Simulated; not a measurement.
# The substitutional impurity S_P in P4Ru (P2_1/c) at charge +1, part 2 of 2

Wanted: the geometry of S_P at charge +1 in P4Ru (P2_1/c), and the states that it brings. We take a cell of 40 host atoms with 1 P taken out and 1 S put in.

Plane-wave PAW DFT, PBEsol; relaxation and single points of a defect supercell at fixed charge in a uniform background.

So far: The structure; Relaxation, PBEsol.

### 3. Single point

Level of this step: plane-wave PAW DFT, PBEsol; single point of a charged defect supercell on the structure relaxed with PBEsol.

This run also reports how far each state near the gap is spread.

The input, qp1.point/input.yaml:

```yaml
crystal:
  checkpoint: "../qp1.relax.run"
  host: checkpoint
total_charge: 1
basis:
  ecutwfc: 420
  xc_grid: 2
hamiltonian:
  xc: pbesol
kpoints:
  mp_grid: { grid: [1, 1, 1] }
scf:
  occupations: { method: fixed }
  max_iter: 100
output:
  forces: true
  eigenvalues: true
  charged_corrections:
    epsilon: [[18.16, 0.0, 0.5], [0.0, 19.61, 0.0], [0.5, 0.0, 18.25]]
    static_epsilon: [[23.64, 0.0, 0.68], [0.0, 24.71, 0.0], [0.68, 0.0, 21.72]]
    defect_position: [0.721182, 0.767819, 0.737443]
  eigenstates: { localisation: true }
  populations: true
  band_densities: [{ bands: [v1, v1] }, { bands: [c1, c1] }]
  write_density: true
  write_potential: true
  volumetric_format: npy
checkpoint:
  read: "../qp1.relax.run"
  write: "../qp1.point.run"
  compress: false
  write_wavefunctions: false
  write_every: 100000
```

Launch:

```sh
$ dft run input.yaml --threads 2 --pin off --max-ram 3768MiB --backend cpu --events-out ev --progress --plain --runs-dir out
```

Numbers of over 12 decimals in the logs are rounded to 6 here.

Log:

```text
[...]
crystal.checkpoint: the structure is that of <dir>, a `relax` run, at its step 6: its result, under pbesol at a charge of 1 e; 40 atoms read, 0 with a starting moment; crystal.structure_sha256 for this input is
[...]
Crystal: 40 atoms, lattice volume = 607.143 Å³
Basis set: ecut = 420 eV, 11855 PW (Γ), exchange–correlation on 144×128×144 points (8 copies of the dense FFT grid, shifted against one another)
Bands: 184, of which v1, the nominal top of the filled ones, is band 144 counted from 1 (143 counted from 0)
Symmetry: 1 space group operations
[...]
k-points: 1
[...]
Stability of the state it starts from, as read at its close in the unpolarized treatment: not read negative (Ritz values of 1 − χ₀K, real part plus size of imaginary part, from 1.1 to 1.4, by its mixing steps under no symmetry)
[...]
SCF iter   1: F=—  HF=-70388.884048 eV  |F-HF|=—  |Δ(HF+E_count)|=         —  Δρ=2.80e-6  dr2=8.99e-8  ethr=9.86e-11  ⟨swp⟩=3.0  Hψ=449  notcnv=0
[...]
SCF iter   2: F=-70388.884048 eV  HF=-70388.884048 eV  |F-HF|=5.23e-8  |Δ(HF+E_count)|=   2.72e-9  Δρ=2.21e-6  dr2=5.91e-8  ethr=3.12e-11  ⟨swp⟩=10.0  Hψ=1081  notcnv=0
SCF 1 converged in 2 iterations: F = -70388.884048 eV  dr2 = 5.91e-8
[...]
SCF converged after 2 iterations
Free energy (F): -70388.884048 eV
[...]
Internal energy: -70388.884048 eV  (E = F + TS)
E sigma→0 (E₀):  -70388.884048 eV
Fermi energy:    11.903133 eV
[...]
--- Forces (eV/Å), atoms counted from 1 ---
  atom   1  P     -0.00130001     0.00049408     0.00170953
  atom   2  P     -0.00246964    -0.00051645    -0.00004915
  [... 7 atoms left out ...]
  atom  10  P     -0.00164378     0.00172435    -0.00152363
  [... 1 atom left out ...]
  atom  12  P     -0.00069152    -0.00112854    -0.00019857
  [... 3 atoms left out ...]
  atom  16  S     -0.00563353     0.00011137    -0.00259087
  [... 3 atoms left out ...]
  atom  20  P     -0.00035580     0.00123994     0.00058724
  [... 2 atoms left out ...]
  atom  23  P      0.00171475     0.00042341     0.00149686
  atom  24  P      0.00172507     0.00082541    -0.00135452
  [... 3 atoms left out ...]
  atom  28  P      0.00053581     0.00079914     0.00110345
  [... 3 atoms left out ...]
  atom  32  P     -0.00055145    -0.00185528    -0.00012060
  [... 3 atoms left out ...]
  atom  36  Ru     0.00037973     0.00050349    -0.00149222
  atom  37  Ru    -0.00431308     0.00008769    -0.00047569
  [... 3 atoms left out ...]
  max |Σ_I F_I| component: 2.75e-5 eV/Å
[...]
F Makov-Payne    = n/a  (the rows are of the electrons' constant alone; dft place-levels tells what screens the charge)
[...]
--- Band table (eV) ---
[...]
--- Löwdin populations: 40 sites ---
  site symbol       q [e]
     0      P      4.9135
     1      P      4.9149
  [... 7 atoms left out ...]
     9      P      4.9362
  [... 1 atom left out ...]
    11      P      4.9368
  [... 3 atoms left out ...]
    15      S      5.8941
  [... 3 atoms left out ...]
    19      P      4.6983
  [... 2 atoms left out ...]
    22      P      4.6965
    23      P      4.7862
  [... 3 atoms left out ...]
    27      P      4.7750
  [... 3 atoms left out ...]
    31      P      4.7659
  [... 3 atoms left out ...]
    35     Ru     16.0506
    36     Ru     16.0523
  [... 3 atoms left out ...]
  spilling = 0.012821 (of n_electrons = 288.000000)
--- Band densities, each state counted as filled ---
  window                                       electrons  max residual (eV)  cut levels
  bands: [v1, v1]                               2.000000             1.4e-9           0
  bands: [c1, c1]                               2.000000             1.5e-4           0
```

Run time: 7.8 s. Hardware: 2 threads of Arm Neoverse V2, shared host; peak memory 0.7 GiB.

States next to the filling edge at the first k-point, on the run's own zero (eigenstates.tsv). The participation number counts the atoms that a state is spread over, of 40; bands count from 0.

| spin | band | energy (eV) | occupation | participation | largest share on | share |
| --- | --- | --- | --- | --- | --- | --- |
| both | 138 | 11.084 | 2.00 | 27.0 | Ru34 | 0.07 |
| both | 139 | 11.120 | 2.00 | 17.5 | Ru34 | 0.10 |
| both | 140 | 11.145 | 2.00 | 20.0 | Ru39 | 0.11 |
| both | 141 | 11.301 | 2.00 | 15.7 | Ru33 | 0.11 |
| both | 142 | 11.834 | 2.00 | 31.6 | Ru39 | 0.05 |
| both | 143 | 11.903 | 2.00 | 31.5 | P12 | 0.05 |
| both | 144 | 12.586 | 0.00 | 33.7 | P20 | 0.05 |
| both | 145 | 12.768 | 0.00 | 17.2 | Ru35 | 0.12 |
| both | 146 | 12.775 | 0.00 | 20.4 | Ru36 | 0.10 |
| both | 147 | 12.803 | 0.00 | 22.0 | Ru37 | 0.09 |
| both | 148 | 12.822 | 0.00 | 15.8 | Ru37 | 0.13 |

Under PBEsol at the zone centre alone, the highest filled state is spread over 32 of 40 atoms, and the lowest empty one, 0.68 eV above it, is spread over 34 of 40 atoms.

Valence electrons by atom (Löwdin), nearest atoms first, with the excess over far atoms of the same element, which can also hold differences between inequivalent host sites (the log counts sites from 0):

| atom | distance from the centre (Å) | electrons | excess |
| --- | --- | --- | --- |
| S16 | 0.10 | 5.894 | - |
| P23 | 2.21 | 4.696 | -0.143 |
| P20 | 2.27 | 4.698 | -0.141 |
| Ru36 | 2.36 | 16.051 | -0.009 |
| Ru37 | 2.37 | 16.052 | -0.007 |
| P12 | 3.03 | 4.937 | 0.097 |
| P10 | 3.10 | 4.936 | 0.097 |
| P32 | 3.24 | 4.766 | -0.073 |

Smooth density of the highest filled band in the ac plane at fractional y = 0.770, through the centre, with atoms of P and S and Ru within 0.45 Å of it.

Ten steps, logarithmic in the rise over the least value, from '0' (0.00 × 1e-2 Å⁻³) to '9' (3.64 × 1e-2 Å⁻³), each cell a mean:
```
12210102578763100122211111111
34420014788863112344321000012
44300025799752114565310232013
32000025898521336765214664112
00011014663236878764248874101
00122444344347987655358863000
00124677764236765567447641000
00135677641367533577523210011
20024554310343113566410001233
20012332000111002455431013443
00001110000122101345431002331
00001110001221000133320244420
00012221000000011102114687630
00234321012210122111036887520
02455421355430111110147887400
33676423787630000110257874112
75776526998631011100146634446
99877637997521111111223565448
77788736875321000013567763245
55788733442100100024666531465
34678741000123320023454201232
13577752001355320012221000110
02567642001343100001110001221
01344421134431000011100012221
```
Columns run along a (10.2 Å), rows up along c (10.2 Å). Atoms in or near the plane, at fractional coordinates: P at (0.28, 0.76), P at (0.78, 0.26), P at (0.22, 0.24), S at (0.72, 0.73), P at (0.13, 0.98), P at (0.63, 0.47), P at (0.37, 0.02), P at (0.88, 0.52), Ru at (0.00, 0.25), Ru at (0.50, 0.75).

Smooth density of the lowest empty band in the ac plane at fractional y = 0.770, through the centre, with atoms of P and S and Ru within 0.45 Å of it.

Values in units of 1e-2 Å⁻³, 13 rows by 16 columns, each cell a mean:
```
2.6 1.4 0.7 0.4 0.1 0.1 0.3 0.5 0.3 0.1 0.0 0.1 0.1 0.3 0.5 1.2
0.7 0.2 0.4 0.1 0.6 0.5 0.1 0.0 0.1 0.1 0.2 0.2 0.1 0.2 0.5 0.9
0.0 0.1 0.0 0.4 0.8 0.5 0.2 0.3 0.9 0.2 0.1 0.1 0.1 0.1 0.2 0.2
0.0 0.1 0.0 0.2 0.2 0.1 0.1 0.3 0.3 0.1 0.3 1.0 1.3 0.1 0.2 0.2
0.8 0.6 0.2 0.1 0.1 0.1 0.1 0.1 0.2 0.1 0.5 1.3 0.3 0.4 0.9 0.3
1.7 0.7 0.4 0.2 0.1 0.1 0.0 0.3 0.6 1.0 0.4 0.1 0.1 0.7 0.6 2.2
0.7 0.4 0.1 0.0 0.0 0.1 0.3 0.9 2.7 3.2 0.8 1.0 0.1 0.1 0.6 1.2
0.1 0.0 0.1 0.1 0.1 0.1 0.4 1.1 1.9 1.0 2.4 0.8 0.1 0.4 0.1 0.1
0.0 0.1 0.1 0.0 0.0 0.0 0.2 0.3 0.1 0.7 0.6 0.2 0.9 1.1 0.4 0.0
0.4 0.3 0.1 0.1 0.3 0.1 0.0 0.0 0.0 0.2 0.1 0.3 0.5 0.6 0.1 0.1
0.0 0.0 0.2 0.7 0.7 0.1 0.2 0.1 0.2 0.3 0.1 0.1 0.1 0.0 0.0 0.1
0.2 0.1 0.1 0.5 0.1 0.3 0.4 0.8 1.2 0.6 0.2 0.1 0.1 0.1 0.0 0.1
1.1 1.5 0.2 0.5 0.1 0.2 0.6 2.0 1.1 0.5 0.2 0.1 0.0 0.0 0.2 0.5
```
Columns run along a (10.2 Å), rows up along c (10.2 Å). Atoms in or near the plane, at fractional coordinates: P at (0.28, 0.76), P at (0.78, 0.26), P at (0.22, 0.24), S at (0.72, 0.73), P at (0.13, 0.98), P at (0.63, 0.47), P at (0.37, 0.02), P at (0.88, 0.52), Ru at (0.00, 0.25), Ru at (0.50, 0.75).

Valence density in the ac plane at fractional y = 0.770, through the centre, with atoms of P and S and Ru within 0.45 Å of it. It is the smooth field of the valence electrons, not physical close to the nuclei.

Ten steps, logarithmic in the rise over the least value, from '0' (0.1 e/Å³) to '9' (9.6 e/Å³), each cell a mean:
```
23312443444432000111000000000
34433322344321112221100000001
33332112344322234432111111112
22210123444433577642233332111
10000133334446899743445542111
00001343344468998545545531000
10012344333479985345335420001
21112233222467643345554211122
21101111112344322345542112333
21000000011222111244432233344
10000000001110002344443442233
00000000000000013332444433332
00111100000000134203433444421
11222100000001234333323444321
23432111111111234332123444322
67753223332211222211134444334
99853343443211110001233234457
99744422432100000012343344479
97444313321000100012343333589
64344444311122211112332223577
22234443212333321011111112343
11234443233344320000000012221
01344443343233210000000011110
12332344443333100000000000000
```
Columns run along a (10.2 Å), rows up along c (10.2 Å). Atoms in or near the plane, at fractional coordinates: P at (0.28, 0.76), P at (0.78, 0.26), P at (0.22, 0.24), S at (0.72, 0.73), P at (0.13, 0.98), P at (0.63, 0.47), P at (0.37, 0.02), P at (0.88, 0.52), Ru at (0.00, 0.25), Ru at (0.50, 0.75).

From the caveats of place-levels on the PBEsol run of this state at the zone centre alone, each cut to its opening words:

- charge +1: how wide its charge is, is not read beside other atoms or cores, and a band state would take no correction
- charge +1: its only k-point is the zone centre, where a defect's energies can be off by tenths of an eV or more

### 4. Outcome

```
charge                                                                 : +1
total moment                                                           : none, the run has no spin polarisation
energy gained in the first finished relaxation of this state as set up : 1.40 eV, from the randomly displaced start
largest displacement from the ideal sites                              : 0.09 Å
neighbours of S16                                                      : P 2.17, P 2.19, Ru 2.40, Ru 2.40, P 3.12, P 3.12 Å
correction by place-levels, image charge and alignment (PBEsol)        : 0.09 eV
move of S16 off its site                                               : 0.09 Å
highest filled state at the first k-point                              : spread over 32 of 40 atoms
lowest empty state at the first k-point                                : 0.68 eV above it, spread over 34 of 40 atoms
```

At charge +1 the cell relaxes by 1.40 eV from its start (a figure that depends in part on that start) in its first finished relaxation; after the last one (PBEsol) atoms stand up to 0.09 Å from the ideal sites; at the first k-point the highest filled state is spread over 32 of 40 atoms and the lowest empty one lies 0.68 eV above it. place-levels (PBEsol) holds charge +1 at 0 μB, and puts (+1/0) at 0.49 eV above the valence top, with a gap of 0.69 eV. The energy fell by 1.397 eV from the randomly displaced start; against the sites as typed, S16 ends farthest off, by 0.09 Å, once the mean shift is taken out. Keep in mind: sampling at the zone centre alone can move energies of charged and open-shell states by tenths of an eV or more in cells of this size; PBEsol makes the gap too small and tends to spread out bound carriers; spin–orbit coupling, which can matter with heavy atoms, is left out.

[Logs are printed without paths, hosts, clocks, repeated set-up lines and the standing remarks that a program may print on its own settings, such as how far it seeks lower states.]

[Hosts, paths, dates, database ids (printed as entryN), source tags and the programs' standing remarks are cut or masked in the printed files.]

[A defect's name tells the site on which it was built; relaxed atoms can leave that site.]

[For some hosts the program warned that the k-mesh of the response run may be too coarse for force constants and the static dielectric constant; such warnings are not shown here.]
